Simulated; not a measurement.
# MgO (Periclase, Fm-3m): modes against biaxial strain in the (111) plane

Aim: how do the optical modes of MgO (Periclase, Fm-3m) shift and split under this strain?

Main program and level: unnamed code; DFT PBEsol, scalar-relativistic, plane waves, PAW; PAW set soft_1.

The database entry behind the starting cell differs from later determinations by our own check (about 0.1 % long), so it need not match the best structure at ambient conditions.

**1. The structure**

Symmetry: Fm-3m, No. 225, cubic system. The conventional cell has a = 4.217 Å, b = 4.217 Å, c = 4.217 Å, α = 90.00°, β = 90.00°, γ = 90.00°. Nearest to O lie 6 Mg at 2.11 Å. Mg has 6 O at 2.11 Å nearest. Farther neighbours and most contacts between anions are not listed.

Coordinates:

```cif
data_structure
_symmetry_space_group_name_H-M 'Fm-3m'
_symmetry_Int_Tables_number 225
_cell_length_a 4.2170
_cell_length_b 4.2170
_cell_length_c 4.2170
_cell_angle_alpha 90.000
_cell_angle_beta 90.000
_cell_angle_gamma 90.000
_cell_volume 74.99
loop_
_atom_site_label
_atom_site_type_symbol
_atom_site_symmetry_multiplicity
_atom_site_Wyckoff_symbol
_atom_site_fract_x
_atom_site_fract_y
_atom_site_fract_z
_atom_site_occupancy
O1 O 4 b 0.50000 0.00000 0.00000 1
Mg1 Mg 4 a 0.00000 0.00000 0.00000 1
```

**2. Bringing the structure to rest**

Harmonic phonons are second derivatives at a point where the forces vanish, and they are wanted at zero stress, so atoms and cell are relaxed first.

input.yaml

```yaml
crystal:
  lattice:
    - [0.0, 2.1085, 2.1085]
    - [2.1085, 0.0, 2.1085]
    - [2.1085, 2.1085, 0.0]
  atoms:
    - { symbol: O, position: [0.5, 0.5, 0.5] }
    - { symbol: Mg, position: [0.0, 0.0, 0.0] }
kpoints:
  mp_grid: { grid: [10, 10, 10] }
hamiltonian:
  xc: pbesol
  pseudopotentials: { kind: paw, paw: { folder: soft_1 }, xc_functional: pbe }
scf:
  occupations: { method: gaussian, width: 0.02 }
output:
  forces: true
  stress: true
  eigenvalues: true
  write_density: true
  write_potential: true
  elf: true
  volumetric_format: npy
relax:
  adjacent_minimum: "off"
  f_tol: 0.005
  max_steps: 80
  cell: { stress_tol: 0.05 }
```

The run is started by

```
$ dft run input.yaml --threads 4 --pin off --max-ram 10240MiB --backend cpu --events-out ev --progress --plain --runs-dir out
```

Numbers of over 12 decimals in the logs are rounded to 6 here.

Log:

```text
Engine: dft, aarch64-unknown-linux-gnu
Pseudopotentials: kind: paw
Pseudopotential: O, paw, valence charge 6, recommended cutoff 420 eV (normal), soft_1/O.paw
Pseudopotential: Mg, paw, valence charge 10, recommended cutoff 420 eV (normal), soft_1/Mg.paw
Functional definition: PBEsol
  exchange = pbesol_x
  correlation = pbesol_c
Crystal: 2 atoms, lattice volume = 18.748 Å³
Basis set: ecut = 420 eV, 339 PW (Γ), exchange–correlation on 40×40×40 points (8 copies of the dense FFT grid, shifted against one another)
Bands: 12, of which v1, the nominal top of the filled ones, is band 8 counted from 1 (7 counted from 0)
Symmetry: 48 space group operations
Space group: Fm-3m (ITA 225), of the structure as read, at distance tolerance 2.7e-5 Å
k-points: 47 of 1000
Non-local potential: O, projectors of the file, l = 0: 2, l = 1: 2, l = 2: 1
Non-local potential: Mg, projectors of the file, l = 0: 3, l = 1: 2, l = 2: 1
PAW form: soft (Blöchl's): semilocal exchange-correlation on the pseudo side does not see the compensation charge
PAW frozen core: O, regenerated for the run's functional, and the local potential with it (the file was generated under x = pbe(κ = 0.804, μ = 0.219515), c = pbe(β = 0.066725))
PAW frozen core: Mg, regenerated for the run's functional, and the local potential with it (the file was generated under x = pbe(κ = 0.804, μ = 0.219515), c = pbe(β = 0.066725))
PAW one-centre angular grid: O, 110 points (default); XC on 64 Gauss nodes
PAW one-centre angular grid: Mg, 110 points (default); XC on 64 Gauss nodes
Initial density: superposition of atomic densities (chi_scale 0.1, normalization cell, long waves kept (reshape's long-wave potential 0.00 eV rms))
Initial wavefunctions: pseudopotential atomic-orbital guess
Functional: x = pbesol(κ = 0.804, μ = 0.123457), c = pbesol(β = 0.046)
SCF iter   1: F=—  HF=-2475.877999 eV  |F-HF|=—  |Δ(HF+E_count)|=         —  Δρ=7.13e-2  dr2=4.75e-1  ethr=3.10e-3  ⟨swp⟩=6.0  Hψ=3431  notcnv=0
preconditioner: auto → none  [insulator: Δε(μ)=4.249 eV  Ē_g=18.141 eV  σ=0.020 eV  W_gap=1.00  n_scr=8 (ndim 8)  ℏωp=24.3 eV  f_vac=0.000  D(μ)=0.00/eV (n_scr^D=0)  ε∞_Penn≈2.8]
SCF iter   2: F=—  HF=-2475.836635 eV  |F-HF|=—  |Δ(HF+E_count)|=   4.14e-2  Δρ=2.70e-2  dr2=7.78e-2  ethr=2.97e-3  ⟨swp⟩=2.7  Hψ=1238  notcnv=0
SCF iter   3: F=—  HF=-2475.871802 eV  |F-HF|=—  |Δ(HF+E_count)|=   3.52e-2  Δρ=5.01e-3  dr2=3.49e-3  ethr=4.86e-4  ⟨swp⟩=2.6  Hψ=1011  notcnv=0
SCF iter   4: F=—  HF=-2475.874229 eV  |F-HF|=—  |Δ(HF+E_count)|=   2.43e-3  Δρ=4.04e-4  dr2=1.94e-5  ethr=2.18e-5  ⟨swp⟩=2.2  Hψ=1068  notcnv=0
SCF iter   5: F=—  HF=-2475.874204 eV  |F-HF|=—  |Δ(HF+E_count)|=   2.50e-5  Δρ=9.90e-5  dr2=1.16e-6  ethr=1.21e-7  ⟨swp⟩=2.1  Hψ=936  notcnv=0
SCF iter   6: F=-2475.874204 eV  HF=-2475.874204 eV  |F-HF|=2.09e-9  |Δ(HF+E_count)|=   3.25e-7  Δρ=7.16e-6  dr2=2.28e-9  ethr=6.25e-10  ⟨swp⟩=9.6  Hψ=4095  notcnv=0
SCF 1 converged in 6 iterations: F = -2475.874204 eV  dr2 = 2.28e-9
  greatest PAW one-centre occupation: 1.000 electrons in one spin orbital (limit 2), on the Mg atom at site 1 (counted from 0), in its partial waves of l = 0
relax step   1: F+E_penalty+E_count = -2475.87420394 eV  Δ(F+E_penalty+E_count) = +0.000e0 eV  max|allowed force component| = 8.119e-30 eV/Å  Δτ_max = 0.0000 Å  P = -0.234 GPa  Ω = 18.748 Å³  (6 SCF iters, dr2 threshold 1.00e-7 eV, accepted)
Crystal: 2 atoms, lattice volume = 18.736 Å³
Initial density: handed on by an earlier stage of this run
Initial wavefunctions: those handed on with the density
iter 1 solved again at ethr=4.08e-9 eV; its pass at ethr=3.10e-3 eV (dr2=6.52e-7 eV) is discarded
SCF iter   1: F=—  HF=-2475.874266 eV  |F-HF|=—  |Δ(HF+E_count)|=         —  Δρ=6.86e-5  dr2=6.04e-7  ethr=4.08e-9  ⟨swp⟩=2.2  Hψ=3932  notcnv=0
preconditioner: auto → none  [insulator: Δε(μ)=4.613 eV  Ē_g=18.362 eV  σ=0.020 eV  W_gap=1.00  n_scr=8 (ndim 8)  ℏωp=24.3 eV  f_vac=0.000  D(μ)=0.00/eV (n_scr^D=0)  ε∞_Penn≈2.7]
iter 2 did not close the SCF: its close was put off for the readings that it lacked (scf_convergence_deferred on its scf_iter line)
SCF iter   2: F=-2475.874246 eV  HF=-2475.874246 eV  |F-HF|=2.07e-8  |Δ(HF+E_count)|=   1.93e-5  Δρ=2.33e-5  dr2=6.73e-8  ethr=3.78e-9  ⟨swp⟩=2.6  Hψ=808  notcnv=0
iter 3 did not close the SCF: its close was put off for the readings that it lacked (scf_convergence_deferred on its scf_iter line)
SCF iter   3: F=-2475.874246 eV  HF=-2475.874246 eV  |F-HF|=6.15e-10  |Δ(HF+E_count)|=   1.38e-9  Δρ=4.00e-6  dr2=1.64e-9  ethr=4.21e-10  ⟨swp⟩=2.1  Hψ=714  notcnv=0
iter 4 did not close the SCF: its close was put off for the readings that it lacked (scf_convergence_deferred on its scf_iter line)
SCF iter   4: F=-2475.874246 eV  HF=-2475.874246 eV  |F-HF|=6.37e-12  |Δ(HF+E_count)|=  8.63e-10  Δρ=3.43e-7  dr2=2.09e-11  ethr=1.02e-11  ⟨swp⟩=2.3  Hψ=746  notcnv=0
iter 5 did not close the SCF: its close was put off for the readings that it lacked (scf_convergence_deferred on its scf_iter line)
SCF iter   5: F=-2475.874246 eV  HF=-2475.874246 eV  |F-HF|=4.55e-13  |Δ(HF+E_count)|=  1.36e-12  Δρ=1.03e-7  dr2=6.03e-13  ethr=1.00e-12  ⟨swp⟩=1.0  Hψ=564  notcnv=0
SCF iter   6: F=-2475.874246 eV  HF=-2475.874246 eV  |F-HF|=9.09e-13  |Δ(HF+E_count)|=  4.55e-13  Δρ=6.52e-9  dr2=2.98e-15  ethr=1.00e-12  ⟨swp⟩=3.5  Hψ=2127  notcnv=0
SCF 2 converged in 6 iterations: F = -2475.874246 eV  dr2 = 2.98e-15
relax step   2: F+E_penalty+E_count = -2475.87424650 eV  Δ(F+E_penalty+E_count) = -4.256e-5 eV  max|allowed force component| = 8.562e-30 eV/Å  Δτ_max = 0.0000 Å  P = -0.133 GPa  Ω = 18.736 Å³  energy of the carried Pulay correction = +2.916e-5 eV  (6 SCF iters, dr2 threshold 1.37e-7 eV, accepted)
Crystal: 2 atoms, lattice volume = 18.721 Å³
iter 1 solved again at ethr=6.92e-9 eV; its pass at ethr=3.10e-3 eV (dr2=1.11e-6 eV) is discarded
SCF iter   1: F=—  HF=-2475.874311 eV  |F-HF|=—  |Δ(HF+E_count)|=         —  Δρ=8.79e-5  dr2=1.05e-6  ethr=6.92e-9  ⟨swp⟩=2.2  Hψ=3931  notcnv=0
preconditioner: auto → none  [insulator: Δε(μ)=4.621 eV  Ē_g=18.371 eV  σ=0.020 eV  W_gap=1.00  n_scr=8 (ndim 8)  ℏωp=24.3 eV  f_vac=0.000  D(μ)=0.00/eV (n_scr^D=0)  ε∞_Penn≈2.7]
SCF iter   2: F=—  HF=-2475.874291 eV  |F-HF|=—  |Δ(HF+E_count)|=   1.95e-5  Δρ=2.94e-5  dr2=1.19e-7  ethr=6.53e-9  ⟨swp⟩=2.7  Hψ=855  notcnv=0
iter 3 did not close the SCF: its close was put off for the readings that it lacked (scf_convergence_deferred on its scf_iter line)
SCF iter   3: F=-2475.874291 eV  HF=-2475.874291 eV  |F-HF|=9.35e-10  |Δ(HF+E_count)|=  6.32e-10  Δρ=5.41e-6  dr2=3.08e-9  ethr=7.42e-10  ⟨swp⟩=2.1  Hψ=704  notcnv=0
iter 4 did not close the SCF: its close was put off for the readings that it lacked (scf_convergence_deferred on its scf_iter line)
SCF iter   4: F=-2475.874291 eV  HF=-2475.874291 eV  |F-HF|=1.82e-12  |Δ(HF+E_count)|=   1.36e-9  Δρ=3.92e-7  dr2=2.00e-11  ethr=1.93e-11  ⟨swp⟩=2.2  Hψ=718  notcnv=0
iter 5 did not close the SCF: its close was put off for the readings that it lacked (scf_convergence_deferred on its scf_iter line)
SCF iter   5: F=-2475.874291 eV  HF=-2475.874291 eV  |F-HF|=9.09e-13  |Δ(HF+E_count)|=  4.09e-12  Δρ=3.74e-8  dr2=1.29e-13  ethr=1.00e-12  ⟨swp⟩=1.1  Hψ=568  notcnv=0
SCF iter   6: F=-2475.874291 eV  HF=-2475.874291 eV  |F-HF|=4.55e-13  |Δ(HF+E_count)|=  4.55e-13  Δρ=1.37e-8  dr2=1.57e-14  ethr=1.00e-12  ⟨swp⟩=3.5  Hψ=2113  notcnv=0
SCF 3 converged in 6 iterations: F = -2475.874291 eV  dr2 = 1.57e-14
relax step   3: F+E_penalty+E_count = -2475.87429139 eV  Δ(F+E_penalty+E_count) = -4.489e-5 eV  max|allowed force component| = 7.995e-30 eV/Å  Δτ_max = 0.0000 Å  P = +0.000 GPa  Ω = 18.721 Å³  energy of the carried Pulay correction = +6.765e-5 eV  (6 SCF iters, accepted)
Initial wavefunctions: pseudopotential atomic-orbital guess (no wavefunctions were taken with the density)
iter 1 solved again at ethr=1.16e-7 eV; its pass at ethr=3.10e-3 eV (dr2=1.85e-5 eV) is discarded
SCF iter   1: F=—  HF=-2475.874221 eV  |F-HF|=—  |Δ(HF+E_count)|=         —  Δρ=1.36e-5  dr2=4.83e-9  ethr=1.16e-7  ⟨swp⟩=3.4  Hψ=5120  notcnv=0
eigensolver tolerance schedule: the retry pair's looser diagonalisation over-reported the residual by 3837.88 of it (diagonalisation noise at 0.17 of the residual, at the tolerance the schedule requests for it); recorded, not acted on — ethr = c·dr2/N_el stays at c = 1.0e-1
preconditioner: auto → none  [insulator: Δε(μ)=4.620 eV  Ē_g=18.371 eV  σ=0.020 eV  W_gap=1.00  n_scr=8 (ndim 8)  ℏωp=24.3 eV  f_vac=0.000  D(μ)=0.00/eV (n_scr^D=0)  ε∞_Penn≈2.7]
SCF iter   2: F=—  HF=-2475.874201 eV  |F-HF|=—  |Δ(HF+E_count)|=   1.98e-5  Δρ=6.46e-6  dr2=9.36e-10  ethr=3.02e-11  ⟨swp⟩=2.8  Hψ=1077  notcnv=0
SCF iter   3: F=—  HF=-2475.874201 eV  |F-HF|=—  |Δ(HF+E_count)|=   1.68e-9  Δρ=9.78e-7  dr2=2.40e-11  ethr=5.85e-12  ⟨swp⟩=2.0  Hψ=752  notcnv=0
iter 4 did not close the SCF: its close was put off for the readings that it lacked (scf_convergence_deferred on its scf_iter line)
SCF iter   4: F=-2475.874201 eV  HF=-2475.874201 eV  |F-HF|=1.36e-12  |Δ(HF+E_count)|=  4.18e-11  Δρ=1.27e-7  dr2=4.45e-13  ethr=1.00e-12  ⟨swp⟩=1.5  Hψ=639  notcnv=0
iter 5 did not close the SCF: its close was put off for the readings that it lacked (scf_convergence_deferred on its scf_iter line)
SCF iter   5: F=-2475.874201 eV  HF=-2475.874201 eV  |F-HF|=0.00e0  |Δ(HF+E_count)|=  2.27e-12  Δρ=4.66e-8  dr2=6.65e-14  ethr=1.00e-12  ⟨swp⟩=1.0  Hψ=564  notcnv=0
iter 6 did not close the SCF: its close was put off for the readings that it lacked (scf_convergence_deferred on its scf_iter line)
SCF iter   6: F=-2475.874201 eV  HF=-2475.874201 eV  |F-HF|=4.55e-13  |Δ(HF+E_count)|=  4.55e-13  Δρ=5.07e-9  dr2=1.55e-15  ethr=1.00e-12  ⟨swp⟩=1.0  Hψ=564  notcnv=0
iter 7 did not close the SCF: its close was put off for the readings that it lacked (scf_convergence_deferred on its scf_iter line)
SCF iter   7: F=-2475.874201 eV  HF=-2475.874201 eV  |F-HF|=9.09e-13  |Δ(HF+E_count)|=  4.55e-13  Δρ=2.65e-10  dr2=4.87e-18  ethr=1.00e-12  ⟨swp⟩=1.0  Hψ=564  notcnv=0
SCF iter   8: F=-2475.874201 eV  HF=-2475.874201 eV  |F-HF|=0.00e0  |Δ(HF+E_count)|=  4.55e-13  Δρ=3.33e-10  dr2=6.94e-18  ethr=1.00e-12  ⟨swp⟩=2.0  Hψ=1558  notcnv=0
SCF 4 converged in 8 iterations: F = -2475.874201 eV  dr2 = 6.94e-18
relax step   4: F+E_penalty+E_count = -2475.87420073 eV  Δ(F+E_penalty+E_count) = +9.065e-5 eV  max|allowed force component| = 8.152e-30 eV/Å  Δτ_max = 0.0000 Å  P = -0.008 GPa  Ω = 18.721 Å³  stress off target by 8.06e-3 GPa  SCF on the basis re-selected at this cell (its energy is not comparable with the rows above)  (8 SCF iters)
basis re-selected at this cell: Δ(F+E_penalty+E_count) = +9.065e-5 eV, ΔP = -0.008 GPa vs the last step (what re-selecting the basis moved, of the pressure what is left beyond the Pulay correction that the steps carried, after the strain that the cell walked since its last selection, with what the two solves' SCF thresholds leave and, on support functions, any second-order correction that the steps lacked; it is no m [...]
SCF converged after 8 iterations
Free energy (F): -2475.874201 eV
Harris-Foulkes:  -2475.874201 eV  (|F-HF|=0.00e0)
Internal energy: -2475.874201 eV  (E = F + TS)
E sigma→0 (E₀):  -2475.874201 eV
Fermi energy:    10.218994 eV
--- Per-component energies (eV) ---
  E_band       = -293.710497
  E_kinetic    = 242.684174
  E_local      = -1692.758961  (includes V_loc(G=0)·N_el)
  E_nonlocal   = 247.638913
  E_hartree    = 560.583728
  E_xc         = -99.357432
  E_vxc        = -127.982448  (∫ρ·V_xc dr)
  E_paw        = -446.281283  (= ΣΔE_a)
  E_vpaw       = -84.460363  (= ΣTr[D̂ρ^β])
  E_aug_tail   = 0.000732  (compensation charges beyond the density's cutoff)
  E_ewald      = -1288.478222
  E_core_change = 0.094150  (= ΣΔE_core)
  E_smearing   = -0.000000  (= −TS)
  E_closure    = 0.000000  (closes the sum)
  Σ components = -2475.874201   (vs F -2475.874201, Δ=0.00e0)
--- Forces (eV/Å), atoms counted from 1 ---
  atom   1  O      0.00000000    -0.00000000     0.00000000
  atom   2  Mg    -0.00000000     0.00000000     0.00000000
  max |Σ_I F_I| component: 1.63e-29 eV/Å
--- Stress (GPa, compression-positive) ---
       -0.008064      -0.000000      -0.000000
       -0.000000      -0.008064      -0.000000
       -0.000000      -0.000000      -0.008064
  P = ⅓ Tr σ = -0.0081 GPa (-0.081 kbar)
--- Band table (eV; the first three rows and the last of 47) ---
  k-point 0: bands = [... 4 lower, -9.2709, 7.9088, 7.9088, 7.9088, 12.5291, 23.5484, 23.5484, 23.5484]
  k-point 1: bands = [... 4 lower, -9.1599, 7.2477, 7.8411, 7.8411, 13.1625, 22.2774, 23.7860, 23.7860]
  k-point 2: bands = [... 4 lower, -8.8550, 5.9154, 7.6697, 7.6697, 14.3548, 20.7658, 24.2699, 24.2699]
  k-point 46: bands = [... 4 lower, -7.6442, 4.5521, 5.3632, 6.1644, 18.7521, 19.6342, 19.9395, 23.6952]
--- Relaxed structure (3 steps of the walk, 3 accepted, 1 SCFs on fresh bases) ---
  F+E_penalty+E_count = -2475.87420073 eV   max|allowed force component| = 8.152e-30 eV/Å   (the final SCF, on the basis selected at the relaxed cell)
  cell:  # Å, volume = 18.7207 Å³
    - [0, 2.107483, 2.107483]
    - [2.107483, 0, 2.107483]
    - [2.107483, 2.107483, 0]
  atoms:
    - { symbol: O, position: [0.5, 0.5, 0.5] }
    - { symbol: Mg, position: [0, 0, 0] }
```

It took 1.4 s on 4 threads of Arm Neoverse V1, shared host; peak memory 0.27 GiB; 4.4 s of CPU time.

Little changed from the start: no atom moved by 0.005 Å and no cell edge by 0.1 %.

This step gave:

| Quantity | Value |
| --- | --- |
| pressure | -0.008064 GPa |
| gap on the k-mesh | 4.620 eV |
| volume per atom | 9.360 Å³ |

Electrostatic potential energy in the ac plane of the conventional cell at fractional y = 0.000, with atoms of O and Mg within 0.2 Å of it. With pseudopotentials it is smooth inside the atoms' cores, unlike the true potential.

Values in eV, 14 rows by 14 columns, each cell a mean:
```
-75 -54 -14   5   7 -13 -29 -33 -24  -1   8   0 -32 -68
-39 -22  -1   8  10   3 -13 -17  -6   8  10   5  -9 -32
 -2   2   7  10  11  10   7   6   9  11  11   9   5   0
  8   9  10  11  10   8   5   5   7   9  10  11  10   8
 -5   4  10  10   7  -1 -14 -19  -8   4   9  11   8  -1
-27 -18   4   9   2 -22 -54 -63 -40  -8   7   9  -6 -24
-40 -27  -5   8  -2 -39 -75 -76 -63 -19   5   6 -17 -33
-33 -24  -1   8   0 -32 -68 -75 -54 -14   5   7 -13 -29
-17  -6   8  10   5  -9 -32 -39 -22  -1   8  10   3 -13
  6   9  11  11   9   5   0  -2   2   7  10  11  10   7
  5   7   9  10  11  10   8   8   9  10  11  10   8   5
-19  -8   4   9  11   8  -1  -5   4  10  10   7  -1 -14
-63 -40  -8   7   9  -6 -24 -27 -18   4   9   2 -22 -54
-76 -63 -19   5   6 -17 -33 -40 -27  -5   8  -2 -39 -75
```
Columns run along a (4.2 Å; values clipped at the 3rd and 97th percentile), rows up along c (4.2 Å), edges of the conventional cell, whose origin can differ from the input's. Atoms in or near the plane, at fractional coordinates: O at (0.50, 0.00), O at (0.00, 0.50), Mg at (0.00, 0.00), Mg at (0.50, 0.50).

ELF in the ac plane of the conventional cell at fractional y = 0.000, with atoms of O and Mg within 0.2 Å of it. It is the smooth field of the valence electrons, not physical close to the nuclei.

Ten even steps from '_' (0.06) to '@' (0.80), each cell a mean:
```
::--..::%%@@##**@@@@++__::::
::..__..**@@@@@@@@%%==____::
..______--**%%%%##++..______
**++--..__..::::::..__..==++
@@@@##--____....____..++%%@@
%%@@@@++__..--::::__::##@@@@
==%%@@**..::::..::..::%%@@**
**@@@@++__::::::--..::%%@@##
@@@@%%==____::::..__..**@@@@
%%##++..______..______--**%%
::::..__..==++**++--..__..::
..____..++%%@@@@@@##--____..
::::__::##@@@@%%@@@@++__..--
..::..::%%@@**==%%@@**..::::
```
Columns run along a (4.2 Å), rows up along c (4.2 Å), edges of the conventional cell, whose origin can differ from the input's. Atoms in or near the plane, at fractional coordinates: O at (0.50, 0.00), O at (0.00, 0.50), Mg at (0.00, 0.00), Mg at (0.50, 0.50).

Valence density in the ac plane of the conventional cell at fractional y = 0.000, with atoms of O and Mg within 0.2 Å of it. It is the smooth field of the valence electrons, not physical close to the nuclei.

Ten steps, logarithmic in the rise over the least value, from '0' (0 e/Å³) to '9' (26 e/Å³), each cell a mean:
```
97202467531158
53001345420015
10000122210001
11000001000001
43100023100123
65310378610245
76411599831257
75311589720246
54200155300134
22100011000012
10000011100000
31001234310002
86102456531037
98312577641159
```
Columns run along a (4.2 Å), rows up along c (4.2 Å), edges of the conventional cell, whose origin can differ from the input's. Atoms in or near the plane, at fractional coordinates: O at (0.50, 0.00), O at (0.00, 0.50), Mg at (0.00, 0.00), Mg at (0.50, 0.50).

In this step the volume went from 9.37 to 9.36 Å³/atom.

**3. Tight relaxation**

Phonons need small forces and stress, so the relaxation is finished with tight tolerances on 12×12×12 k points.

input.yaml

```yaml
crystal:
  lattice:
    - [0.0, 2.1074832132, 2.1074832132]
    - [2.1074832132, 0.0, 2.1074832132]
    - [2.1074832132, 2.1074832132, 0.0]
  atoms:
    - { symbol: O, position: [0.5, 0.5, 0.5] }
    - { symbol: Mg, position: [0.0, 0.0, 0.0] }
kpoints:
  mp_grid: { grid: [12, 12, 12] }
hamiltonian:
  xc: pbesol
  pseudopotentials: { kind: paw, paw: { folder: soft_1 }, xc_functional: pbe }
scf:
  occupations: { method: fixed }
output:
  forces: true
  stress: true
  eigenvalues: true
relax:
  adjacent_minimum: "off"
  f_tol: 0.001
  max_steps: 60
  cell: { stress_tol: 0.01 }
```

Log:

```text
[...]
Crystal: 2 atoms, lattice volume = 18.721 Å³
Basis set: ecut = 420 eV, 339 PW (Γ), exchange–correlation on 40×40×40 points (8 copies of the dense FFT grid, shifted against one another)
Bands: 12, of which v1, the nominal top of the filled ones, is band 8 counted from 1 (7 counted from 0)
Symmetry: 48 space group operations
[...]
k-points: 72 of 1728
[...]
k-point 71: bands = [... 4 lower, -7.6378, 4.9361, 4.9361, 6.1251, 19.3973, 19.3973, 19.9585, 23.2874]
--- Relaxed structure (1 steps of the walk, 1 accepted, 1 SCFs on fresh bases) ---
[...]
cell:  # Å, volume = 18.7207 Å³
    - [0.0, 2.1074832132, 2.1074832132]
    - [2.1074832132, 0.0, 2.1074832132]
    - [2.1074832132, 2.1074832132, 0.0]
  atoms:
    - { symbol: O, position: [0.5, 0.5, 0.5] }
    - { symbol: Mg, position: [0.0, 0.0, 0.0] }
[key lines of the parts left out:]
SCF converged after 6 iterations
Free energy (F): -2475.874240 eV
Fermi energy:    7.908775 eV
P = ⅓ Tr σ = -0.0054 GPa (-0.054 kbar)
```

Elapsed: 0.98 s, on 4 threads; peak memory 0.27 GiB; 3.1 s of CPU time.

Little changed from the start: no atom moved by 0.005 Å and no cell edge by 0.1 %.

This step gave:

* pressure: -0.005360 GPa

The forces vanish by symmetry and the pressure is -0.005 GPa, within the tolerances set. The cell now holds 9.36 Å³/atom.

(Part 1 of 3 ends here.)

[Logs are printed without paths, hosts, clocks, repeated set-up lines and the standing remarks that a program may print on its own settings, such as how far it seeks lower states.]

[Hosts, paths, dates, database ids (printed as entryN), source tags and the programs' standing remarks are cut or masked in the printed files.]
